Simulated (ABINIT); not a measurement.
# Aluminum (Fm-3m): electron-phonon coupling

Wanted: the coupling constant λ of Aluminum (Fm-3m) at ambient pressure.

Method: DFT LDA, scalar-relativistic, plane waves, PseudoDojo norm-conserving pseudopotentials, in ABINIT 10.8.3.

### Step 1. Set-up

Symmetry: Fm-3m, No. 225, cubic system. The conventional cell has a = 4.050 Å, b = 4.050 Å, c = 4.050 Å, α = 90.00°, β = 90.00°, γ = 90.00°. Al has 12 Al at 2.86 Å nearest.

As a file:

```cif
data_structure
_symmetry_space_group_name_H-M 'P 1'
_symmetry_Int_Tables_number 1
_cell_length_a 2.8635
_cell_length_b 2.8635
_cell_length_c 2.8635
_cell_angle_alpha 60.000
_cell_angle_beta 60.000
_cell_angle_gamma 60.000
_cell_volume 16.60
loop_
_atom_site_label
_atom_site_type_symbol
_atom_site_fract_x
_atom_site_fract_y
_atom_site_fract_z
_atom_site_occupancy
Al1 Al 0.00000 0.00000 0.00000 1
```

### Step 2. A first look

A first run with smearing and empty bands tells whether the crystal has a gap, which decides between fixed occupations and smearing later on.

Contents of probe.abi:

```
# ground state
tolvrs 1.0d-08
prtden 1
prtwf 1

# basis, mesh and filling
ecut 16.0
ngkpt 8 8 8
nshiftk 1
shiftk 0.0 0.0 0.0
istwfk *1
occopt 7
tsmear 0.005
nband 6
nstep 100
diemac 9.0
prtebands 0
prtgsr 0

# cell and atoms
acell 5.411243404 5.411243404 5.411243404
rprim 
    0.0 0.7071067812 0.7071067812
    0.7071067812 0.0 0.7071067812
    0.7071067812 0.7071067812 0.0
ntypat 1
znucl 13
natom 1
typat 1
xred 
    0.0 0.0 0.0
pp_dirpath "./pseudo"
pseudos "Al.upf"
```

Launch:

```bash
$ OMP_NUM_THREADS=1 mpirun -n 2 abinit probe.abi > probe.log
```

Numbers of over 12 decimals in the logs are rounded to 6 here.

probe.abo, the main output file:

```text
[banners, grids, parts of the stress and lines that vanish by symmetry left out]
- input  file    -> probe.abi
- output file    -> probe.abo
- root for input  files -> probei
[...]
Symmetries : space group Fm -3 m (#225); Bravais cF (face-center cubic)
[...]
mpw =         360          nfft =        8000          nkpt =          29
[...]
== DATASET  1 ==================================================================
[...]
cutoff_energies: {ecut:  16.0, pawecutdg:  -1.0, }
[...]
ETOT  1  -2.361724    -2.362E+00 3.862E-02 5.542E-01
 ETOT  2  -2.362545    -8.210E-04 1.390E-03 1.633E-02
 ETOT  3  -2.362549    -3.383E-06 6.131E-04 4.891E-05
 ETOT  4  -2.362549    -1.361E-08 3.695E-04 1.472E-07
 ETOT  5  -2.362549    -2.788E-11 9.793E-04 1.243E-09
 At SCF step    5       vres2   =  1.24E-09 < tolvrs=  1.00E-08 =>converged.
[...]
sigma(1 1)=  1.40373629E-04  sigma(3 2)=  0.00000000E+00
  sigma(2 2)=  1.40373629E-04  sigma(3 1)=  0.00000000E+00
  sigma(3 3)=  1.40373629E-04  sigma(2 1)=  0.00000000E+00
[...]
convergence: {deltae: -2.788E-11, res2:  1.243E-09, residm:  9.793E-04, diffor: null, }
etotal    :  -2.36254859E+00
[...]
sigma(1 1)=  1.40373629E-04  sigma(3 2)=  0.00000000E+00
  sigma(2 2)=  1.40373629E-04  sigma(3 1)=  0.00000000E+00
  sigma(3 3)=  1.40373629E-04  sigma(2 1)=  0.00000000E+00
[...]
- sigma(1 1)=  4.12993474E+00  sigma(3 2)=  0.00000000E+00
- sigma(2 2)=  4.12993474E+00  sigma(3 1)=  0.00000000E+00
- sigma(3 3)=  4.12993474E+00  sigma(2 1)=  0.00000000E+00
[...]
fcart     -0.0000000000E+00 -0.0000000000E+00 -0.0000000000E+00
           strten      1.4037362853E-04  1.4037362853E-04  1.4037362853E-04
================================================================================

[key lines of the parts left out:]
pressure_GPa:  -4.1299E+00
```

The job ended after 2.5 s (2 MPI ranks of Intel Xeon Platinum 8259CL at 2.50GHz (Skylake/Cascade Lake), shared host).

This step gave:

- volume per atom: 16.60 Å³
- pressure: -4.130 GPa
- gap on the k-mesh: 0 eV

No gap opens on this mesh, so smearing is kept; the printed pressure holds the stress of the finite basis too.

### Step 3. Relaxation

The harmonic expansion needs vanishing forces, and a free crystal bears no stress, so cell and atoms are brought to rest. Stress is more sensitive to the basis than forces are: the last 3 Ha under the cutoff are smoothed with ecutsm, and the cutoff is raised above that of the later runs.

Contents of relax.abi:

```
# relaxation
ionmov 2
optcell 2
dilatmx 1.08
ntime 40
tolmxf 1.0d-05
tolvrs 1.0d-14
prtwf 0
prtden 0
chksymtnons 0

# basis, mesh and filling
ecut 21.0
ecutsm 3.0
ngkpt 12 12 12
nshiftk 1
shiftk 0.0 0.0 0.0
istwfk *1
occopt 7
tsmear 0.01
nband 6
nstep 100
diemac 1000000.0
prtebands 0
prtgsr 0

# cell and atoms
acell 5.411243404 5.411243404 5.411243404
rprim 
    0.0 0.7071067812 0.7071067812
    0.7071067812 0.0 0.7071067812
    0.7071067812 0.7071067812 0.0
ntypat 1
znucl 13
natom 1
typat 1
xred 
    0.0 0.0 0.0
pp_dirpath "./pseudo"
pseudos "Al.upf"
```

Launch:

```bash
$ OMP_NUM_THREADS=1 mpirun -n 2 abinit relax.abi > relax.log
```

relax.abo, the main output file:

```text
[banners, grids, parts of the stress and lines that vanish by symmetry left out]
- input  file    -> relax.abi
- output file    -> relax.abo
- root for input  files -> relaxi
[...]
Symmetries : space group Fm -3 m (#225); Bravais cF (face-center cubic)
[...]
mpw =         661          nfft =       19683          nkpt =          72
[...]
== DATASET  1 ==================================================================
[...]
cutoff_energies: {ecut:  21.0, pawecutdg:  -1.0, }
[...]
ETOT  1  -2.362254    -2.362E+00 5.428E-02 1.303E+00
 ETOT  2  -2.363300    -1.047E-03 3.452E-03 6.608E-02
 ETOT  3  -2.363306    -5.424E-06 1.329E-03 1.660E-04
 ETOT  4  -2.363306    -1.590E-08 1.021E-03 8.667E-07
 ETOT  5  -2.363306    -9.797E-11 2.861E-04 9.872E-09
[...]
At SCF step    8       vres2   =  8.26E-17 < tolvrs=  1.00E-14 =>converged.
[...]
sigma(1 1)=  1.30229542E-04  sigma(3 2)=  0.00000000E+00
  sigma(2 2)=  1.30229542E-04  sigma(3 1)=  0.00000000E+00
  sigma(3 3)=  1.30229542E-04  sigma(2 1)=  0.00000000E+00
[...]
convergence: {deltae: -3.464E-14, res2:  8.257E-17, residm:  3.356E-05, diffor: null, }
etotal    :  -2.36330587E+00
[...]
ETOT  1  -2.363459    -2.363E+00 1.277E-02 1.028E-03
[...]
At SCF step    7       vres2   =  3.02E-17 < tolvrs=  1.00E-14 =>converged.
[...]
sigma(1 1)=  1.02913664E-04  sigma(3 2)=  0.00000000E+00
  sigma(2 2)=  1.02913664E-04  sigma(3 1)=  0.00000000E+00
  sigma(3 3)=  1.02913664E-04  sigma(2 1)=  0.00000000E+00
[...]
convergence: {deltae: -1.776E-15, res2:  3.015E-17, residm:  1.380E-05, diffor: null, }
etotal    :  -2.36345855E+00
[...]
ETOT  1  -2.363684    -2.364E+00 1.533E-01 1.275E-02
[...]
At SCF step    7       vres2   =  2.56E-16 < tolvrs=  1.00E-14 =>converged.
[...]
sigma(1 1)= -8.42890926E-06  sigma(3 2)=  0.00000000E+00
  sigma(2 2)= -8.42890926E-06  sigma(3 1)=  0.00000000E+00
  sigma(3 3)= -8.42890926E-06  sigma(2 1)=  0.00000000E+00
[...]
convergence: {deltae:  4.219E-14, res2:  2.565E-16, residm:  1.451E-05, diffor: null, }
etotal    :  -2.36368485E+00
[...]
ETOT  1  -2.363686    -2.364E+00 5.295E-06 7.697E-05
[...]
At SCF step    6       vres2   =  4.91E-16 < tolvrs=  1.00E-14 =>converged.
[...]
sigma(1 1)=  4.54240926E-07  sigma(3 2)=  0.00000000E+00
  sigma(2 2)=  4.54240926E-07  sigma(3 1)=  0.00000000E+00
  sigma(3 3)=  4.54240926E-07  sigma(2 1)=  0.00000000E+00
[...]
convergence: {deltae: -1.865E-14, res2:  4.909E-16, residm:  9.812E-08, diffor: null, }
etotal    :  -2.36368616E+00
[...]
ETOT  1  -2.363686    -2.364E+00 2.862E-07 2.005E-07
[...]
ETOT  4  -2.363686     1.465E-14 1.980E-08 6.662E-14
 ETOT  5  -2.363686    -1.954E-14 2.102E-09 4.528E-16
 At SCF step    5       vres2   =  4.53E-16 < tolvrs=  1.00E-14 =>converged.
[...]
sigma(1 1)=  1.77291900E-09  sigma(3 2)=  0.00000000E+00
  sigma(2 2)=  1.77291900E-09  sigma(3 1)=  0.00000000E+00
  sigma(3 3)=  1.77291900E-09  sigma(2 1)=  0.00000000E+00
[...]
convergence: {deltae: -1.954E-14, res2:  4.528E-16, residm:  2.102E-09, diffor: null, }
etotal    :  -2.36368616E+00
[...]
At Broyd/MD step   5, gradients are converged :
[...]
sigma(1 1)=  1.77291900E-09  sigma(3 2)=  0.00000000E+00
  sigma(2 2)=  1.77291900E-09  sigma(3 1)=  0.00000000E+00
  sigma(3 3)=  1.77291900E-09  sigma(2 1)=  0.00000000E+00
[...]
- sigma(1 1)=  5.21610779E-05  sigma(3 2)=  0.00000000E+00
- sigma(2 2)=  5.21610779E-05  sigma(3 1)=  0.00000000E+00
- sigma(3 3)=  5.21610779E-05  sigma(2 1)=  0.00000000E+00
[...]
fcart     -0.0000000000E+00 -0.0000000000E+00 -0.0000000000E+00
           strten      1.7729190014E-09  1.7729190014E-09  1.7729190014E-09
================================================================================

[key lines of the parts left out:]
pressure_GPa:  -5.2161E-05
Total energy (etotal) [Ha]= -2.36368616447622E+00
```

Elapsed: 30 s, on 2 MPI ranks.

The steps of the relaxation:

```tsv
step	energy less that of the first step (eV)	largest force (eV/Å)	volume (Å³)
1	0.0000	0.0000	16.60
2	-0.0042	0.0000	16.41
3	-0.0103	0.0000	15.73
4	-0.0103	0.0000	15.78
5	-0.0103	0.0000	15.78
```

```tsv
conventional cell, symmetrised	before	after	change
a (Å)	4.050	3.981	-1.7 %
b (Å)	4.050	3.981	-1.7 %
c (Å)	4.050	3.981	-1.7 %
volume (Å³/atom)	16.60	15.78	-5.0 %
```

The relaxed structure:

```cif
data_structure
_symmetry_space_group_name_H-M 'P 1'
_symmetry_Int_Tables_number 1
_cell_length_a 2.8152
_cell_length_b 2.8152
_cell_length_c 2.8152
_cell_angle_alpha 60.000
_cell_angle_beta 60.000
_cell_angle_gamma 60.000
_cell_volume 15.78
loop_
_atom_site_label
_atom_site_type_symbol
_atom_site_fract_x
_atom_site_fract_y
_atom_site_fract_z
_atom_site_occupancy
Al1 Al 0.00000 0.00000 0.00000 1
```

This step gave:

```yaml
volume_per_atom: 15.78 Å³
pressure: -5.22e-5 GPa
```

The volume changes by -5.0 % in this run and stands -5.0 % from the first cell.

### Step 4. Ground state

First-order wavefunctions inherit every error of the ground state, hence the very tight tolvrs. Smearing stays on, as the first look found no gap above 0.3 eV.

Contents of gs.abi:

```
# ground state
tolvrs 1.0d-16
prtden 1
prtwf 1

# basis, mesh and filling
ecut 16.0
ngkpt 12 12 12
nshiftk 1
shiftk 0.0 0.0 0.0
istwfk *1
occopt 7
tsmear 0.01
nband 6
nstep 100
diemac 1000000.0
prtebands 0
prtgsr 0

# cell and atoms
acell 5.319906565 5.319906565 5.319906565
rprim 
    0.0 0.7071067812 0.7071067812
    0.7071067812 0.0 0.7071067812
    0.7071067812 0.7071067812 0.0
ntypat 1
znucl 13
natom 1
typat 1
xred 
    0.0 0.0 0.0
pp_dirpath "./pseudo"
pseudos "Al.upf"
```

Launch:

```bash
$ OMP_NUM_THREADS=1 mpirun -n 2 abinit gs.abi > gs.log
```

gs.abo, the main output file:

```text
[banners, grids, parts of the stress and lines that vanish by symmetry left out]
- input  file    -> gs.abi
- output file    -> gs.abo
- root for input  files -> gsi
[...]
Symmetries : space group Fm -3 m (#225); Bravais cF (face-center cubic)
[...]
mpw =         335          nfft =        8000          nkpt =          72
[...]
== DATASET  1 ==================================================================
[...]
cutoff_energies: {ecut:  16.0, pawecutdg:  -1.0, }
[...]
ETOT  1  -2.362583    -2.363E+00 4.266E-02 5.527E-01
 ETOT  2  -2.363584    -1.002E-03 1.745E-03 2.434E-02
 ETOT  3  -2.363589    -4.626E-06 6.076E-04 6.990E-05
 ETOT  4  -2.363589    -1.845E-08 4.936E-04 1.815E-07
 ETOT  5  -2.363589    -4.919E-11 1.517E-04 1.916E-09
 ETOT  6  -2.363589    -5.684E-13 1.266E-04 3.921E-12
 ETOT  7  -2.363589     1.421E-14 3.520E-05 1.979E-14
 ETOT  8  -2.363589     7.994E-15 3.505E-05 1.108E-17
 At SCF step    8       vres2   =  1.11E-17 < tolvrs=  1.00E-16 =>converged.
[...]
sigma(1 1)=  6.91522331E-06  sigma(3 2)=  0.00000000E+00
  sigma(2 2)=  6.91522331E-06  sigma(3 1)=  0.00000000E+00
  sigma(3 3)=  6.91522331E-06  sigma(2 1)=  0.00000000E+00
[...]
convergence: {deltae:  7.994E-15, res2:  1.108E-17, residm:  3.505E-05, diffor: null, }
etotal    :  -2.36358875E+00
[...]
sigma(1 1)=  6.91522331E-06  sigma(3 2)=  0.00000000E+00
  sigma(2 2)=  6.91522331E-06  sigma(3 1)=  0.00000000E+00
  sigma(3 3)=  6.91522331E-06  sigma(2 1)=  0.00000000E+00
[...]
- sigma(1 1)=  2.03452894E-01  sigma(3 2)=  0.00000000E+00
- sigma(2 2)=  2.03452894E-01  sigma(3 1)=  0.00000000E+00
- sigma(3 3)=  2.03452894E-01  sigma(2 1)=  0.00000000E+00
[...]
fcart     -0.0000000000E+00 -0.0000000000E+00 -0.0000000000E+00
           strten      6.9152233100E-06  6.9152233100E-06  6.9152233100E-06
================================================================================

[key lines of the parts left out:]
pressure_GPa:  -2.0345E-01
```

It took 4.3 s on 2 MPI ranks.

This step gave:

- pressure: -0.2035 GPa

The cell stands at -0.20 GPa: the relaxation ran with a smoothed and higher cutoff, and the difference is a stress of the finite basis.

(Part 1 of 5 ends here.)

[Host names and launcher messages were left out of these logs when they were recorded.]

[Logs are printed without paths, hosts, clocks, repeated set-up lines and the standing remarks that a program may print on its own settings, such as how far it seeks lower states.]

[Hosts, paths, dates, database ids (printed as entryN), source tags and the programs' standing remarks are cut or masked in the printed files.]
